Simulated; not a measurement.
# Charge state −2 of V_Si in Si3N4 (P6_3/m), part 2 of 2

One charge state (−2) of a vacancy in Si3N4 (P6_3/m), run in a cell of 126 host atoms with 1 Si taken out.

Plane-wave PAW DFT, PBEsol; relaxation and single points of a defect supercell at fixed charge in a uniform background.

So far: Starting point; Relaxation, PBEsol.

### 2. Relaxation, PBEsol (continued)

Level of this step: plane-wave PAW DFT, PBEsol; relaxation of all atoms of a defect supercell at fixed charge in a uniform background; PAW set soft_1.

Step by step:

| step | energy less that of the first step (eV) | largest force component (eV/Å) |
| --- | --- | --- |
| 1 | 0.0000 | 4.1265 |
| 2 | -3.4141 | 2.4142 |
| 3 | -5.2754 | 0.4027 |
| 4 | -5.2820 | 0.3753 |
| 5 | -5.3188 | 0.0960 |
| 6 | -5.3210 | 0.0191 |
| 7 | -5.3210 | 0.0195 |

The atoms that moved most (Å, from the sites as typed, ahead of the random displacement, the mean shift of all atoms taken out):

| atom | dx | dy | dz | length |
| --- | --- | --- | --- | --- |
| N70 | 0.087 | 0.065 | -0.117 | 0.160 |
| N112 | 0.086 | 0.065 | 0.116 | 0.158 |
| N66 | -0.019 | -0.092 | 0.000 | 0.094 |
| N61 | 0.065 | -0.037 | -0.001 | 0.075 |
| N75 | -0.024 | -0.069 | 0.000 | 0.073 |
| N82 | 0.064 | 0.024 | 0.000 | 0.068 |
| N118 | 0.013 | 0.051 | 0.012 | 0.054 |
| N35 | 0.012 | 0.050 | -0.014 | 0.054 |

The largest force component ends at 0.0195 eV/Å, within the tolerance of 0.02 eV/Å. The energy fell by 5.32 eV, counted from the randomly displaced start.

Neighbours of the ideal centre at the end:

| atom | distance (Å) |
| --- | --- |
| N61 | 1.805 |
| N66 | 1.813 |
| N70 | 1.870 |
| N112 | 1.877 |
| Si2 | 2.857 |
| Si85 | 2.865 |
| Si51 | 2.953 |
| Si55 | 2.964 |
| Si48 | 3.023 |

### 3. Single point

Defect states can disperse in a cell of this size, so the energy is taken again at a 2×2×2 shifted mesh, on the relaxed structure. This run also reports how far each state near the gap is spread.

The sampling is now a 2×2×2 shifted mesh.

Contents of qm2.point/input.yaml:

```yaml
crystal:
  checkpoint: "../qm2.relax_smeared.run"
  host: checkpoint
total_charge: -2
basis:
  ecutwfc: 420
  xc_grid: 2
hamiltonian:
  xc: pbesol
  pseudopotentials: { kind: paw, paw: { folder: soft_1 }, xc_functional: pbe }
kpoints:
  mp_grid: { grid: [2, 2, 2], shift: [0.5, 0.5, 0.5] }
scf:
  occupations: { method: fermi_dirac, width: 0.01 }
  max_iter: 100
output:
  forces: true
  eigenvalues: true
  charged_corrections:
    epsilon: [4.29, 4.29, 4.37]
    static_epsilon: [8.29, 8.29, 8.25]
    defect_position: [0.352834, 0.473222, 0.583333]
  eigenstates: { localisation: true }
  populations: true
checkpoint:
  read: "../qm2.relax_smeared.run"
  write: "../qm2.point.run"
  compress: false
  write_wavefunctions: false
  write_every: 100000
```

Command:

```sh
dft run input.yaml --threads 4 --pin off --max-ram 15073MiB --backend cpu --events-out ev --progress --plain --runs-dir out
```

Numbers of over 12 decimals in the logs are rounded to 6 here.

The log of the run:

```text
[...]
crystal.checkpoint: the structure is that of <dir>, a `relax` run, at its step 7: its result, under pbesol at a charge of -2 e; 125 atoms read, 0 with a starting moment; crystal.structure_sha256 for this input is
[...]
Crystal: 125 atoms, lattice volume = 1318.628 Å³
Basis set: ecut = 420 eV, 25805 PW (Γ), exchange–correlation on 180×180×120 points (8 copies of the dense FFT grid, shifted against one another)
Bands: 412, of which v1, the nominal top of the filled ones, is band 287 counted from 1 (286 counted from 0)
Symmetry: 1 space group operations
[...]
k-points: 4 of 8 (time reversal used)
[...]
SCF iter  13: F=-60314.360776 eV  HF=-60314.360776 eV  |F-HF|=4.13e-8  |Δ(HF+E_count)|=   1.02e-8  Δρ=1.76e-6  dr2=5.05e-8  ethr=1.74e-11  ⟨swp⟩=7.8  Hψ=5465  notcnv=0
SCF 1 converged in 13 iterations: F = -60314.360776 eV  dr2 = 5.05e-8
[...]
SCF converged after 13 iterations
Free energy (F): -60314.360776 eV
[...]
Internal energy: -60314.352754 eV  (E = F + TS)
E sigma→0 (E₀):  -60314.356765 eV
Entropy (-TS):   -0.008022 eV (-0.064 meV/atom)
Fermi energy:    8.260061 eV
[...]
--- Forces (eV/Å), atoms counted from 1 ---
  atom   1  Si     0.00717632    -0.00215173     0.00428896
  atom   2  Si     0.00122899     0.01511193     0.00220821
  [... 45 atoms left out ...]
  atom  48  Si     0.01016786     0.00140072     0.03852627
  [... 2 atoms left out ...]
  atom  51  Si     0.01247239     0.01678126     0.00194970
  [... 3 atoms left out ...]
  atom  55  Si    -0.01246029    -0.00036250    -0.00767265
  [... 5 atoms left out ...]
  atom  61  N     -0.00635899    -0.01003414     0.00509129
  [... 4 atoms left out ...]
  atom  66  N     -0.01878377    -0.00739875     0.00184664
  [... 3 atoms left out ...]
  atom  70  N      0.00931890     0.00970017     0.01093647
  [... 14 atoms left out ...]
  atom  85  Si    -0.00225843     0.02625701    -0.01433841
  [... 4 atoms left out ...]
  atom  90  Si     0.01704305     0.00645049    -0.04296787
  [... 21 atoms left out ...]
  atom 112  N      0.01072451     0.00975850    -0.00307265
  [... 13 atoms left out ...]
  max |Σ_I F_I| component: 8.46e-5 eV/Å
[...]
F Makov-Payne    = n/a  (the rows are of the electrons' constant alone; dft place-levels tells what screens the charge)
[...]
--- Band table (eV) ---
[...]
[... further k-points left out ...]
--- Löwdin populations: 125 sites ---
  site symbol       q [e]
     0     Si      2.6540
     1     Si      2.6669
  [... 45 atoms left out ...]
    47     Si      2.6769
  [... 2 atoms left out ...]
    50     Si      2.6743
  [... 3 atoms left out ...]
    54     Si      2.6680
  [... 5 atoms left out ...]
    60      N      5.7492
  [... 4 atoms left out ...]
    65      N      5.8027
  [... 3 atoms left out ...]
    69      N      5.8052
  [... 14 atoms left out ...]
    84     Si      2.6669
  [... 4 atoms left out ...]
    89     Si      2.6769
  [... 21 atoms left out ...]
   111      N      5.8044
  [... 13 atoms left out ...]
  spilling = 0.014315 (of n_electrons = 574.000000)
```

It took 4.4 min on 4 threads of Arm Neoverse V2, shared host; peak memory 8.8 GiB.

Reading the cycles: dr2 is the Hartree energy of the density residual (eV), the measure of convergence; HF is the Harris–Foulkes estimate of the energy, which meets the free energy F at convergence.

Under PBEsol at a 2×2×2 shifted mesh the largest force component on this structure is 0.04 eV/Å.

States next to the filling edge at the first k-point, on the run's own zero (eigenstates.tsv). The participation number counts the atoms that a state is spread over, of 125; bands count from 0.

| spin | band | energy (eV) | occupation | participation | largest share on | share |
| --- | --- | --- | --- | --- | --- | --- |
| both | 281 | 7.657 | 2.00 | 16.5 | N66 | 0.19 |
| both | 282 | 7.765 | 2.00 | 20.9 | N112 | 0.13 |
| both | 283 | 7.851 | 2.00 | 7.5 | N70 | 0.25 |
| both | 284 | 7.974 | 2.00 | 13.0 | N70 | 0.15 |
| both | 285 | 8.169 | 2.00 | 6.4 | N61 | 0.36 |
| both | 286 | 8.219 | 1.97 | 8.7 | N66 | 0.20 |
| both | 287 | 8.291 | 0.09 | 9.1 | N61 | 0.21 |
| both | 288 | 12.401 | 0.00 | 88.7 | Si3 | 0.02 |
| both | 289 | 12.511 | 0.00 | 90.4 | Si99 | 0.03 |
| both | 290 | 12.526 | 0.00 | 101.0 | Si13 | 0.02 |
| both | 291 | 12.660 | 0.00 | 70.1 | Si92 | 0.03 |

Löwdin populations of the atoms near the centre, and their excess over far atoms of the same element, which can also hold differences between inequivalent host sites (the log counts sites from 0):

| atom | distance from the centre (Å) | electrons | excess |
| --- | --- | --- | --- |
| N61 | 1.81 | 5.749 | -0.162 |
| N66 | 1.81 | 5.803 | -0.109 |
| N70 | 1.87 | 5.805 | -0.106 |
| N112 | 1.88 | 5.804 | -0.107 |
| Si2 | 2.86 | 2.667 | 0.012 |
| Si85 | 2.87 | 2.667 | 0.012 |
| Si51 | 2.95 | 2.674 | 0.020 |
| Si55 | 2.96 | 2.668 | 0.013 |

From the caveats of place-levels on the PBEsol run of this state at a 2×2×2 shifted mesh, each cut to its opening words:

- charge −2: it parts from the run at its places by a charge that spreads by about 2.7 Å along one vector (1.5 Å or more is wide), by its potential at epsilon [4.29, 4.29, [...]

### 4. Results

```yaml
charge: −2
total_moment: none, the run has no spin polarisation
energy_over_the_lowest_state_of_this_charge_uncorrected: 0.18 eV
energy_gained_in_the_first_finished_relaxation_of_this_state_as_set_up: 5.32 eV, from the randomly displaced start
largest_displacement_from_the_ideal_sites: 0.16 Å
atoms_nearest_to_the_centre: N 1.81, N 1.81, N 1.87, N 1.88, Si 2.86, Si 2.87 Å
correction_by_place_levels_image_charge_and_alignment_pbesol: 1.17 eV
states_at_the_filling_edge: filled in part
```

In words: At charge −2 the cell relaxes by 5.32 eV from its start (a figure that depends in part on that start) in its first finished relaxation; after the last one (PBEsol) atoms stand up to 0.16 Å from the ideal sites. place-levels (PBEsol) holds charge −2 at 2 μB (lowest) and 0 μB (0.20 eV over the lowest), and puts (−1/−2) at 0.97 eV and (−2/−3) at 1.55 eV above the valence top, with a gap of 4.19 eV. Another run of this charge, with another spin or start, lies 0.18 eV lower under PBEsol at a 2×2×2 shifted mesh, a margin that sampling or further relaxation can turn. The energy fell by 5.321 eV from the randomly displaced start; against the sites as typed, N70 ends farthest off, by 0.16 Å, once the mean shift is taken out. Under PBEsol at a 2×2×2 shifted mesh, some levels at the filling edge are filled in part, under a smearing of 0.01 eV. Fixed occupations did not converge here, and a width of 0.01 eV did. What this leaves open: the images are only 8.7 Å apart; PBEsol makes the gap too small and tends to spread out bound carriers.

[Logs are printed without paths, hosts, clocks, repeated set-up lines and the standing remarks that a program may print on its own settings, such as how far it seeks lower states.]

[Hosts, paths, dates, database ids (printed as entryN), source tags and the programs' standing remarks are cut or masked in the printed files.]

[A defect's name tells the site on which it was built; relaxed atoms can leave that site.]

[For some hosts the program warned that the k-mesh of the response run may be too coarse for force constants and the static dielectric constant; such warnings are not shown here.]
